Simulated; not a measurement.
# Magnetic state of EuAs2Pd2 from several starts

Wanted: the moments of EuAs2Pd2 and the energy of each order that was tried.

Main program and level: unnamed code; PBEsol with U = 6 eV on Eu f; plane-wave spin-polarised DFT, collinear, default PAW files, self-consistent single point.

## (1) Starting point

The structure is triclinic, space group P-1 (No. 2). The conventional cell has a = 4.335 Å, b = 4.335 Å, c = 5.997 Å, α = 111.11°, β = 111.08°, γ = 90.13°. Eu has 10 As at 3.30 to 3.91 Å and 8 Pd at 3.36 to 3.38 Å nearest. Nearest to As lie 1 As at 2.50 Å and 4 Pd at 2.54 to 2.55 Å and 5 Eu at 3.30 to 3.91 Å. Nearest to Pd lie 4 As at 2.54 to 2.55 Å and 4 Pd at 3.04 to 3.10 Å and 4 Eu at 3.36 to 3.38 Å. Farther neighbours are not listed.

## (2) Run 1 (ferro +)

The density is converged from the given moments; the state reached depends on that start.

All moments start parallel, the simplest order.

Contents of input.yaml:

```yaml
crystal:
  lattice:
    - [4.3347151346, 0.0, 0.0]
    - [-0.009880927, 4.3348614, 0.0]
    - [-2.1571497736, -2.1647555705, 5.1597190882]
  atoms:
    - { symbol: Eu, position: [0.0, 0.5, 0.5], spin: 7.0 }
    - { symbol: As, position: [0.37600487, 0.87861034, 0.25776568] }
    - { symbol: As, position: [0.62399513, 0.12138966, 0.74223432] }
    - { symbol: Pd, position: [0.74625055, 0.75062443, 0.99914465] }
    - { symbol: Pd, position: [0.25374945, 0.24937557, 0.00085535] }
magnetization:
  spin_polarized: true
kpoints:
  mp_grid: { grid: [10, 10, 8] }
hamiltonian:
  xc: pbesol
  hubbard:
    sites: [{ species: Eu, l: f, u_eff: 6.0 }]
    projectors: ortho-atomic
scf:
  occupations: { method: fermi_dirac, width: 0.1 }
  lower_state_search: "off"
checkpoint:
  write: ground.run
  compress: false
  write_wavefunctions: false
  write_every: 100000
```

Launch:

```console
$ dft run input.yaml --threads 4 --pin off --max-ram 8192MiB --backend cpu --events-out ev --progress --plain --runs-dir out
```

Numbers of over 12 decimals in the logs are rounded to 6 here.

What it wrote:

```text
Engine: dft, aarch64-unknown-linux-gnu
Pseudopotentials: kind: paw
Pseudopotential: Eu, paw, valence charge 17, recommended cutoff 420 eV (normal), Eu.paw
Pseudopotential: As, paw, valence charge 15, recommended cutoff 420 eV (normal), As.paw
Pseudopotential: Pd, paw, valence charge 18, recommended cutoff 420 eV (normal), Pd.paw
Functional definition: PBEsol
  exchange = pbesol_x
  correlation = pbesol_c
Crystal: 5 atoms, lattice volume = 96.953 Å³
Basis set: ecut = 420 eV, 1873 PW (Γ)
Bands: 54, of which v1, the nominal top of the filled ones, is band 42 counted from 1 (41 counted from 0)
Symmetry: 2 space group operations
Space group: P-1 (ITA 2), of the structure as read, at distance tolerance 4.6e-5 Å
Magnetic group: BNS 2.4 (UNI 4), of the structure as read, at distance tolerance 4.6e-5 Å
k-points: 404 of 800
Non-local potential: Eu, projectors of the file, l = 0: 3, l = 1: 2, l = 2: 2, l = 3: 3
Non-local potential: As, projectors of the file, l = 0: 2, l = 1: 2, l = 2: 3, l = 3: 1
Non-local potential: Pd, projectors of the file, l = 0: 2, l = 1: 2, l = 2: 2, l = 3: 1
PAW form: soft (Blöchl's): semilocal exchange-correlation on the pseudo side does not see the compensation charge
PAW frozen core: Eu, regenerated for the run's functional, and the local potential with it (the file was generated under x = pbe(κ = 0.804, μ = 0.219515), c = pbe(β = 0.066725))
PAW frozen core: As, regenerated for the run's functional, and the local potential with it (the file was generated under x = pbe(κ = 0.804, μ = 0.219515), c = pbe(β = 0.066725))
PAW frozen core: Pd, regenerated for the run's functional, and the local potential with it (the file was generated under x = pbe(κ = 0.804, μ = 0.219515), c = pbe(β = 0.066725))
PAW one-centre angular grid: Eu, 590 points (default); XC on 64 Gauss nodes
PAW one-centre angular grid: As, 590 points (default); XC on 64 Gauss nodes
PAW one-centre angular grid: Pd, 590 points (default); XC on 64 Gauss nodes
Initial density: superposition of atomic densities (chi_scale 0.1, normalization cell)
Starting moments: Σ|m| = 7 μB on 1 of 5 sites
Initial wavefunctions: pseudopotential atomic-orbital guess
Functional: x = pbesol(κ = 0.804, μ = 0.123457), c = pbesol(β = 0.046)
SCF iter   1: F=—  HF=-32113.646472 eV  |F-HF|=—  |Δ(HF+E_count)|=         —  Δρ=2.34e-1 (↑2.34e-1 ↓1.83e-1)  dr2=7.65e1  dr2_m=2.97e1  M=7.891 μB ∫|m|=8.125 μB  β_m=1.00  ethr=3.10e-3  ⟨swp⟩=5.8  Hψ=146701  notcnv=0
preconditioner: auto → Kerker (q_TF=auto, 2.659 Å⁻¹)  [metal: Δε(μ)=0.000 eV  Ē_g=9.417 eV  σ=0.100 eV  W_gap=0.00  n_scr=32 (ndim 8)  ℏωp=25.3 eV  f_vac=0.000  D(μ)=5.16/eV (n_scr^D=36)]
spin=Collinear: Kerker preconditioning applied to the charge; magnetization (m = ρ↑ − ρ↓) channel mixes plain (no charge-response kernel on spin).
SCF iter   2: F=—  HF=-32099.314968 eV  |F-HF|=—  |Δ(HF+E_count)|=    1.43e1  Δρ=4.32e-2 (↑4.32e-2 ↓2.61e-2)  dr2=3.11e0  dr2_m=6.46e-1  M=7.147 μB ∫|m|=7.410 μB  β_m=1.00  ethr=3.10e-3  ⟨swp⟩=3.7  Hψ=121575  notcnv=0  defer=320
SCF iter   3: F=—  HF=-32102.842075 eV  |F-HF|=—  |Δ(HF+E_count)|=    3.53e0  Δρ=2.05e-2 (↑2.05e-2 ↓1.32e-2)  dr2=1.06e0  dr2_m=4.19e-2  M=7.058 μB ∫|m|=7.258 μB  β_m=1.00  ethr=3.10e-3  ⟨swp⟩=2.2  Hψ=69102  notcnv=0  defer=3758
SCF iter   4: F=—  HF=-32104.000613 eV  |F-HF|=—  |Δ(HF+E_count)|=    1.16e0  Δρ=2.29e-2 (↑2.29e-2 ↓7.95e-3)  dr2=6.87e-1  dr2_m=8.65e-2  M=6.931 μB ∫|m|=7.095 μB  β_m=0.30  ethr=1.28e-3  ⟨swp⟩=4.2  Hψ=89526  notcnv=0  defer=3869
SCF iter   5: F=—  HF=-32106.162052 eV  |F-HF|=—  |Δ(HF+E_count)|=    2.16e0  Δρ=3.91e-3 (↑3.55e-3 ↓3.91e-3)  dr2=5.63e-2  dr2_m=3.84e-3  M=7.016 μB ∫|m|=7.171 μB  β_m=1.00  ethr=8.28e-4  ⟨swp⟩=3.1  Hψ=75931  notcnv=0  defer=3628
SCF iter   6: F=—  HF=-32106.971669 eV  |F-HF|=—  |Δ(HF+E_count)|=   8.10e-1  Δρ=2.86e-3 (↑2.86e-3 ↓2.35e-3)  dr2=4.16e-2  dr2_m=3.25e-4  M=7.019 μB ∫|m|=7.162 μB  β_m=1.00  ethr=6.78e-5  ⟨swp⟩=2.5  Hψ=84421  notcnv=0  defer=3607
SCF iter   7: F=—  HF=-32107.314869 eV  |F-HF|=—  |Δ(HF+E_count)|=   3.43e-1  Δρ=1.36e-3 (↑1.36e-3 ↓1.33e-3)  dr2=1.17e-2  dr2_m=1.56e-4  M=7.010 μB ∫|m|=7.149 μB  β_m=1.00  ethr=5.01e-5  ⟨swp⟩=2.2  Hψ=73019  notcnv=0  defer=3607
SCF iter   8: F=—  HF=-32107.446717 eV  |F-HF|=—  |Δ(HF+E_count)|=   1.32e-1  Δρ=1.81e-3 (↑1.81e-3 ↓4.66e-4)  dr2=2.13e-3  dr2_m=9.40e-4  M=6.999 μB ∫|m|=7.137 μB  β_m=0.30  ethr=1.41e-5  ⟨swp⟩=2.2  Hψ=76911  notcnv=0  defer=3602
Mixer restart at iter 8: flushing history
spin-set hold released at iteration 8 (site moments contracting): the magnetisation degrees of freedom join the quasi-Newton model from the next iteration; the mixer history was flushed
SCF iter   9: F=—  HF=-32107.504655 eV  |F-HF|=—  |Δ(HF+E_count)|=   5.79e-2  Δρ=7.83e-4 (↑7.83e-4 ↓5.68e-4)  dr2=2.64e-4  dr2_m=3.22e-4  M=7.003 μB ∫|m|=7.139 μB  β_m=0.65  ethr=2.57e-6  ⟨swp⟩=2.1  Hψ=65078  notcnv=0  defer=3602
SCF iter  10: F=—  HF=-32107.565312 eV  |F-HF|=—  |Δ(HF+E_count)|=   6.07e-2  Δρ=2.34e-3 (↑2.34e-3 ↓4.00e-4)  dr2=3.67e-3  dr2_m=1.53e-3  M=6.999 μB ∫|m|=7.132 μB  β_m=0.50  ethr=3.18e-7  ⟨swp⟩=3.4  Hψ=97013  notcnv=0  defer=3602
SCF iter  11: F=—  HF=-32107.563345 eV  |F-HF|=—  |Δ(HF+E_count)|=   1.97e-3  Δρ=3.32e-4 (↑3.32e-4 ↓3.06e-4)  dr2=9.57e-6  dr2_m=8.83e-5  M=7.005 μB ∫|m|=7.138 μB  β_m=0.75  ethr=3.18e-7  ⟨swp⟩=2.5  Hψ=72425  notcnv=0  defer=3602
SCF iter  12: F=—  HF=-32107.563395 eV  |F-HF|=—  |Δ(HF+E_count)|=   4.99e-5  Δρ=1.10e-4 (↑1.10e-4 ↓9.09e-5)  dr2=3.20e-6  dr2_m=8.46e-6  M=7.005 μB ∫|m|=7.138 μB  β_m=0.87  ethr=1.15e-8  ⟨swp⟩=2.4  Hψ=77977  notcnv=0  defer=3603
SCF iter  13: F=—  HF=-32107.563398 eV  |F-HF|=—  |Δ(HF+E_count)|=   3.03e-6  Δρ=8.56e-6 (↑8.31e-6 ↓8.56e-6)  dr2=6.32e-7  dr2_m=1.51e-9  M=7.006 μB ∫|m|=7.138 μB  β_m=0.94  ethr=3.85e-9  ⟨swp⟩=2.2  Hψ=67517  notcnv=0  defer=3603
SCF iter  14: F=—  HF=-32107.563398 eV  |F-HF|=—  |Δ(HF+E_count)|=   3.15e-8  Δρ=3.47e-6 (↑2.97e-6 ↓3.47e-6)  dr2=7.01e-8  dr2_m=4.31e-10  M=7.006 μB ∫|m|=7.138 μB  β_m=0.80  ethr=1.20e-10  ⟨swp⟩=10.5  Hψ=209893  notcnv=0
SCF iter  15: F=-32107.563398 eV  HF=-32107.563398 eV  |F-HF|=4.25e-9  |Δ(HF+E_count)|=   6.34e-8  Δρ=1.81e-6 (↑1.02e-6 ↓1.81e-6)  dr2=5.72e-9  dr2_m=6.39e-10  M=7.006 μB ∫|m|=7.138 μB  ethr=8.44e-11  ⟨swp⟩=3.5  Hψ=105071  notcnv=0
SCF 1 converged in 15 iterations: F = -32107.563398 eV  dr2 = 5.72e-9
  greatest PAW one-centre occupation: 1.000 electrons in one spin orbital (limit 2), on the Eu atom at site 0 (counted from 0), in its partial waves of l = 0
SCF converged after 15 iterations
Magnetization: 7.0056 μB (45.0028 up, 37.9972 down)
Absolute magnetization: 7.1369 μB (∫|ρ↑−ρ↓|, with the PAW one-centre terms)
Spin contamination: 0.1070 ħ² per cell (⟨S²⟩ above its minimum at these occupations)
Per-site moments (μB) at R_I (Å): [(6.915388, 1.359922), (-0.015828, 1.031199), (-0.015828, 1.031199), (-0.011252, 1.046624), (-0.011252, 1.046624)]
Free energy (F): -32107.563398 eV
Harris-Foulkes:  -32107.563398 eV  (|F-HF|=4.25e-9)
Internal energy: -32107.495385 eV  (E = F + TS)
E sigma→0 (E₀):  -32107.529391 eV
Entropy (-TS):   -0.068013 eV (-13.603 meV/atom)
Fermi energy:    14.957459 eV
--- Per-component energies (eV) ---
  E_band       = -751.244181
  E_kinetic    = 1588.303976
  E_local      = -9318.253411  (includes V_loc(G=0)·N_el)
  E_nonlocal   = -411.921170
  E_hartree    = 4313.878617
  E_xc         = -669.497860
  E_vxc        = -784.526557  (∫ρ·V_xc dr)
  E_hubbard    = 0.213216  (on-site DFT+U / exact-exchange correction)
  E_vhub       = -20.421003  (the Hubbard potential's part of the band-sum identity)
  E_paw        = -17250.688816  (= ΣΔE_a)
  E_vpaw       = -432.183757  (= ΣTr[D̂ρ^β])
  E_aug_tail   = 0.000429  (compensation charges beyond the density's cutoff)
  E_ewald      = -10362.655103
  E_core_change = 3.124737  (= ΣΔE_core)
  E_smearing   = -0.068013  (= −TS)
  E_closure    = 0.000000  (closes the sum)
  Σ components = -32107.563398   (vs F -32107.563398, Δ=0.00e0)
Occupation matrices written to <dir>
```

It took 2 min on 4 threads of Arm Neoverse V1, shared host; peak memory 3.1 GiB; 7.5 min of CPU time.

Site moment by atom:

| atom | site moment (μB) |
| --- | --- |
| Eu1 | 6.92 |
| As2 | -0.02 |
| As3 | -0.02 |
| Pd4 | -0.01 |
| Pd5 | -0.01 |

The run ends ferromagnetic, with moments up to 6.92 μB.

## (3) Run 2 (antiferro q=(1/2,1/2,0) +−)

Wavevectors q are in fractions of the reciprocal vectors of the first cell as typed.

Opposed moments come next; the k mesh has the same density, so that energies compare.

The cell is doubled to 10 atoms to hold this order.

input.yaml, the sections that differ from step 2:

```yaml
crystal:
  lattice:
    - [8.6694302692, 0.0, 0.0]
    - [4.3248342076, 4.3348614, 0.0]
    - [-2.1571497736, -2.1647555705, 5.1597190882]
  atoms:
    - { symbol: Eu, position: [0.75, 0.5, 0.5], spin: 7.0 }
    - { symbol: Eu, position: [0.25, 0.5, 0.5], spin: -7.0 }
    - { symbol: As, position: [0.748697265, 0.87861034, 0.25776568] }
    - { symbol: As, position: [0.248697265, 0.87861034, 0.25776568] }
    - { symbol: As, position: [0.251302735, 0.12138966, 0.74223432] }
    - { symbol: As, position: [0.751302735, 0.12138966, 0.74223432] }
    - { symbol: Pd, position: [0.99781306, 0.75062443, 0.99914465] }
    - { symbol: Pd, position: [0.49781306, 0.75062443, 0.99914465] }
    - { symbol: Pd, position: [0.00218694, 0.24937557, 0.00085535] }
    - { symbol: Pd, position: [0.50218694, 0.24937557, 0.00085535] }
kpoints:
  mp_grid: { grid: [5, 10, 8] }
# magnetization, hamiltonian, scf, checkpoint: as in step 2
```

What it wrote:

```text
[...]
Crystal: 10 atoms, lattice volume = 193.906 Å³
Basis set: ecut = 420 eV, 3779 PW (Γ)
Bands: 108, of which v1, the nominal top of the filled ones, is band 83 counted from 1 (82 counted from 0)
Symmetry: 2 space group operations
[...]
k-points: 202 of 400
[...]
Starting moments: Σ|m| = 14 μB on 2 of 10 sites
Starting magnetic order: antiferromagnet; a translation exchanges its spin sublattices: spin-degenerate at every k-point
[...]
SCF iter   1: F=—  HF=-64227.441387 eV  |F-HF|=—  |Δ(HF+E_count)|=         —  Δρ=2.10e-1 (↑2.10e-1 ↓2.10e-1)  dr2=1.51e2  dr2_m=5.94e1  M=0.000 μB ∫|m|=16.250 μB  β_m=1.00  ethr=3.10e-3  ⟨swp⟩=5.8  Hψ=75221  notcnv=0  defer=4
[...]
SCF iter  15: F=-64215.128956 eV  HF=-64215.128956 eV  |F-HF|=1.16e-8  |Δ(HF+E_count)|=   1.44e-7  Δρ=1.39e-6 (↑1.39e-6 ↓1.39e-6)  dr2=1.62e-8  dr2_m=8.79e-10  M=0.000 μB ∫|m|=14.221 μB  ethr=6.02e-11  ⟨swp⟩=3.0  Hψ=75516  notcnv=0
SCF 1 converged in 15 iterations: F = -64215.128956 eV  dr2 = 1.62e-8
[...]
SCF converged after 15 iterations
Magnetization: 0.0000 μB (83.0000 up, 83.0000 down)
Absolute magnetization: 14.2259 μB (∫|ρ↑−ρ↓|, with the PAW one-centre terms)
[...]
Per-site moments (μB) at R_I (Å): [(6.916546, 1.359922), (-6.916546, 1.359922), (2.66547628794375e-5, 1.031199), (-2.6654762879346773e-5, 1.031199), (-2.6654762879120992e-5, 1.031199), (2.6654762879181263e-5, 1.031199), (-0.000435594, 1.046624), (0.000435594, 1.046624), (0.000435594, 1.046624), (-0.000435594, 1.046624)]
Free energy (F): -64215.128956 eV
[...]
Internal energy: -64214.993118 eV  (E = F + TS)
E sigma→0 (E₀):  -64215.061037 eV
Entropy (-TS):   -0.135838 eV (-13.584 meV/atom)
Fermi energy:    14.958368 eV
[...]
Occupation matrices written to <dir>
```

It took 2.4 min on 4 threads; peak memory 5.5 GiB; 9.5 min of CPU time.

Site moment by atom:

| atom | site moment (μB) |
| --- | --- |
| Eu1 | 6.92 |
| Eu2 | -6.92 |
| As3 | 0.00 |
| As4 | 0.00 |
| As5 | 0.00 |
| As6 | 0.00 |
| Pd7 | 0.00 |
| Pd8 | 0.00 |
| Pd9 | 0.00 |
| Pd10 | 0.00 |

The run ends antiferromagnetic, with moments up to 6.92 μB, 0.216 meV an atom below the first run in free energy.

## (4) Order 3, typed as antiferro q=(0,1/2,0) +−

A self-consistent run from these starting moments shows which magnetic state they lead to.

This order needs a doubled cell of 10 atoms.

This run holds the same structure in another cell (a 8.669 → 4.335 Å, b 6.123 → 8.670 Å, α 120.6 → 111.1°, γ 45.1 → 90.1°).

input.yaml, the sections that differ from step 3:

```yaml
crystal:
  lattice:
    - [4.3347151346, 0.0, 0.0]
    - [-0.019761854, 8.6697228, 0.0]
    - [-2.1571497736, -2.1647555705, 5.1597190882]
  atoms:
    - { symbol: Eu, position: [0.0, 0.25, 0.5], spin: 7.0 }
    - { symbol: Eu, position: [0.0, 0.75, 0.5], spin: -7.0 }
    - { symbol: As, position: [0.37600487, 0.43930517, 0.25776568] }
    - { symbol: As, position: [0.37600487, 0.93930517, 0.25776568] }
    - { symbol: As, position: [0.62399513, 0.06069483, 0.74223432] }
    - { symbol: As, position: [0.62399513, 0.56069483, 0.74223432] }
    - { symbol: Pd, position: [0.74625055, 0.375312215, 0.99914465] }
    - { symbol: Pd, position: [0.74625055, 0.875312215, 0.99914465] }
    - { symbol: Pd, position: [0.25374945, 0.124687785, 0.00085535] }
    - { symbol: Pd, position: [0.25374945, 0.624687785, 0.00085535] }
kpoints:
  mp_grid: { grid: [10, 5, 8] }
# magnetization, hamiltonian, scf, checkpoint: as in step 3
```

What it wrote:

```text
[...]
Crystal: 10 atoms, lattice volume = 193.906 Å³
Basis set: ecut = 420 eV, 3777 PW (Γ)
Bands: 108, of which v1, the nominal top of the filled ones, is band 83 counted from 1 (82 counted from 0)
Symmetry: 2 space group operations
[...]
k-points: 202 of 400
[...]
Starting moments: Σ|m| = 14 μB on 2 of 10 sites
[...]
Free energy (F): -64215.134451 eV
[...]
Internal energy: -64214.998892 eV  (E = F + TS)
E sigma→0 (E₀):  -64215.066671 eV
Entropy (-TS):   -0.135559 eV (-13.556 meV/atom)
Fermi energy:    14.958150 eV
[...]
Occupation matrices written to <dir>
[key lines of the parts left out:]
SCF converged after 16 iterations
Magnetization: 0.0000 μB (83.0000 up, 83.0000 down)
```

Run time: 2.4 min. Hardware: 4 threads; peak memory 5.5 GiB; 9.6 min of CPU time.

Site moment by atom:

| atom | site moment (μB) |
| --- | --- |
| Eu1 | 6.92 |
| Eu2 | -6.92 |
| As3 | 0.00 |
| As4 | 0.00 |
| As5 | 0.00 |
| As6 | 0.00 |
| Pd7 | 0.00 |
| Pd8 | 0.00 |
| Pd9 | 0.00 |
| Pd10 | 0.00 |

The run ends antiferromagnetic, with moments up to 6.92 μB, 0.766 meV an atom below the first run in free energy.

## (5) Order 4, typed as antiferro q=(0,0,1/2) +−

The cell is doubled to 10 atoms to hold this order.

This run holds the same structure in another cell (b 8.670 → 4.335 Å, c 5.997 → 11.994 Å).

input.yaml, the sections that differ from step 4:

```yaml
crystal:
  lattice:
    - [4.3347151346, 0.0, 0.0]
    - [-0.009880927, 4.3348614, 0.0]
    - [-4.3142995472, -4.329511141, 10.3194381764]
  atoms:
    - { symbol: Eu, position: [0.0, 0.5, 0.25], spin: 7.0 }
    - { symbol: Eu, position: [0.0, 0.5, 0.75], spin: -7.0 }
    - { symbol: As, position: [0.37600487, 0.87861034, 0.12888284] }
    - { symbol: As, position: [0.37600487, 0.87861034, 0.62888284] }
    - { symbol: As, position: [0.62399513, 0.12138966, 0.37111716] }
    - { symbol: As, position: [0.62399513, 0.12138966, 0.87111716] }
    - { symbol: Pd, position: [0.74625055, 0.75062443, 0.499572325] }
    - { symbol: Pd, position: [0.74625055, 0.75062443, 0.999572325] }
    - { symbol: Pd, position: [0.25374945, 0.24937557, 0.000427675] }
    - { symbol: Pd, position: [0.25374945, 0.24937557, 0.500427675] }
kpoints:
  mp_grid: { grid: [10, 10, 4] }
# magnetization, hamiltonian, scf, checkpoint: as in step 4
```

What it wrote:

```text
[...]
Crystal: 10 atoms, lattice volume = 193.906 Å³
Basis set: ecut = 420 eV, 3787 PW (Γ)
Bands: 108, of which v1, the nominal top of the filled ones, is band 83 counted from 1 (82 counted from 0)
Symmetry: 2 space group operations
[...]
k-points: 204 of 400
[...]
Starting moments: Σ|m| = 14 μB on 2 of 10 sites
[...]
Free energy (F): -64215.130553 eV
[...]
Internal energy: -64214.994298 eV  (E = F + TS)
E sigma→0 (E₀):  -64215.062426 eV
Entropy (-TS):   -0.136255 eV (-13.625 meV/atom)
Fermi energy:    14.956836 eV
[...]
Occupation matrices written to <dir>
[key lines of the parts left out:]
SCF converged after 15 iterations
Magnetization: -0.0000 μB (83.0000 up, 83.0000 down)
```

Elapsed: 4 min, on 4 threads; peak memory 6 GiB; 16 min of CPU time.

The run ends antiferromagnetic, with moments up to 6.92 μB, 0.376 meV an atom below the first run in free energy.

## (6) Ranking

Lowest of the starts tried; no proof of the ground state. Ranking, by row:

| typed order | final state | order kept | energy over the lowest (meV an atom) | energy (meV a magnetic atom) | largest moment (μB) | net moment (μB a cell) | atoms |
| --- | --- | --- | --- | --- | --- | --- | --- |
| antiferro q=(0,1/2,0) +- | antiferromagnetic | yes | 0 | 0 | 6.923 | 0 | 10 |
| antiferro q=(0,0,1/2) +- | antiferromagnetic | yes | 0.39 | 1.949 | 6.918 | 0 | 10 |
| antiferro q=(1/2,1/2,0) +- | antiferromagnetic | yes | 0.55 | 2.748 | 6.917 | 0 | 10 |
| ferro + | ferromagnetic | yes | 0.766 | 3.828 | 6.915 | 7.006 | 5 |

## (7) Results

```json
{"lowest state found": "antiferromagnetic (typed antiferro q=(0,1/2,0) +−)", "largest site moment in that state": "6.92 μB", "net moment a cell in that state": "0 μB", "next state": "antiferromagnetic, 1.95 meV a magnetic atom higher"}
```

In words: Of the runs that finished, the antiferromagnetic state from the start «antiferro q=(0,1/2,0) +−» lies lowest, with moments up to 6.92 μB, 1.9 meV a magnetic atom below the next, another antiferromagnetic state. The two lowest states lie so close that the mesh, the functional or spin–orbit coupling could swap them. The moments on Eu change by no more than 1 % between the orders, so they keep their size.

To bear in mind: Only free energies at a smearing of 0.1 eV are compared; with states at the Fermi level the differences shift at zero width. Only the starts of this study were tried, which is no proof of the ground state: further patterns and wavevectors are not in the ranking. The cell is a computed entry of a database, at its computed volume; whether it is the phase that this substance takes at low temperature was not checked, so the results belong to this structure alone. The program's own search for lower states was off in the run that this rests on. The 4f shell is half filled, so it carries no orbital moment to first order.

[Logs and program files are shortened in this print: banners, set-up blocks, solver, clock and traceback lines can be left out without a mark of their own.]

[Logs are printed without paths, hosts, clocks, repeated set-up lines and the standing remarks that a program may print on its own settings, such as how far it seeks lower states.]

[Hosts, paths, dates, database ids (printed as entryN), source tags and the programs' standing remarks are cut or masked in the printed files.]

[Where a cell is said to come from a database of computed structures, the database is the Materials Project.]
